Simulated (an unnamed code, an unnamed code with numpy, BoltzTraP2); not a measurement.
# Selenium: Seebeck coefficient, 600 K against p-type doping, fitted and tested on a withheld row

System: Selenium, 3 Se in the cell, space group P3_221. Cell as run: a = 4.355, b = 4.355, c = 4.949 Å, angles 90.0, 90.0, 120.0°, 3 atoms. From the study “Carriers in Selenium”.

Method: DFT PBE, scalar-relativistic, plane waves, PAW (unnamed code). Settings shared by all rows: cutoff 420 eV, Gaussian occupations. A second conduction valley lies only 0.019 eV higher, about kT at 300 K or less and within the error of the functional, so it shares the electrons and the place of the minimum is not settled. The order of the valleys is fragile: by their volume potentials in PBE the H valley drops below the Γ–A at 0.91 valley at a volume change of about +0.3 %. Semilocal functionals usually give gaps that are too small, and light masses that are too light along with them. Spin–orbit coupling is left out, which can shift and split bands of the heavier elements. The cell is held at the given size, where this functional leaves a pressure of 1.3 GPa; gaps, masses and elastic constants belong to that cell.

Boltzmann transport in rigid bands with a constant relaxation time, without phonon drag. Mean of the diagonal.

The table, with one value held back:

| p-type doping (cm⁻³) | Seebeck coefficient, 600 K (μV/K) |
| --- | --- |
| 1.000e17 | 856.6 |
| 1.000e18 | ? |
| 3.000e18 | 583.5 |
| 1.000e19 | 479.9 |
| 3.000e19 | 385.6 |
| 1.000e20 | 283.0 |
| 3.000e20 | 191.8 |
| 1.000e21 | 100.4 |

Q: What Seebeck coefficient, 600 K should the row at p-type doping = 1.000e18 cm⁻³ hold? Fit a suitable law to the other rows.

**Law.** For a non-degenerate semiconductor the Seebeck coefficient moves by (k/e) ln 10 = 198 μV/K for each decade of carriers, a straight line in log10 n. Only rows with |S| over 200 μV/K (a picked bound, near the onset of degeneracy) and past any maximum of |S| are used. In symbols, S = c0 + c1 log10 n, with Seebeck coefficient, 600 K in μV/K.

**Fit.** Least squares on 5 rows: the means are 18.7908 for log10 n and 517.72 for the value; the sums about the means are Sxx = 5.28223 and Sxy = -1009.9. So c1 = Sxy/Sxx = -191.189 and c0 = 517.72 − c1 × 18.7908 = 4110.31.

```csv
p-type doping (cm⁻³),log10 n,computed,fit,computed − fit
1.000e17,17,856.6,860.10,-3.50
3.000e18,18.477,583.5,577.71,5.79
1.000e19,19,479.9,477.72,2.18
3.000e19,19.477,385.6,386.52,-0.92
1.000e20,20,283.0,286.53,-3.53
```

The slope is -191 μV/K a decade, 96 % of the non-degenerate 198.

**Prediction.** At p-type doping = 1.000e18 cm⁻³, log10 n = 18, so the law predicts 668.91 μV/K. The computed value is 678.0 μV/K, 9.09 above the prediction (1.4 % of it). The row lies between fitted rows, so this is an interpolation. The miss is 2.5 times the rms residual of the fit, 3.57.

Measured cost of this study's runs, whether or not they are used above (unnamed code, PBE, Se, 3 atoms, cutoff 420 eV), all on 2 threads of AMD EPYC 9R45 (Zen 5), shared host:

| run | k-mesh | dense mesh | runs | wall time |
| --- | --- | --- | --- | --- |
| SCF | 6×6×4 | – | 1 | 0.69 s |
| relaxation of atoms | 9×9×6 | – | 1 | 9 s |
| SCF, dense-mesh levels and bands, from a saved state | 9×9×6 | 18×18×12 | 1 | 11 s |
| SCF and states at listed k-points, from a saved state | 9×9×6 | – | 3 | 2.3 to 7.3 s each |

[Launcher and loader lines and one remark on files are left out of these logs.]

[Logs are printed without paths, hosts, clocks, repeated set-up lines and the standing remarks that a program may print on its own settings, such as how far it seeks lower states.]

[Hosts, paths, dates, database ids (printed as entryN), source tags and the programs' standing remarks are cut or masked in the printed files.]
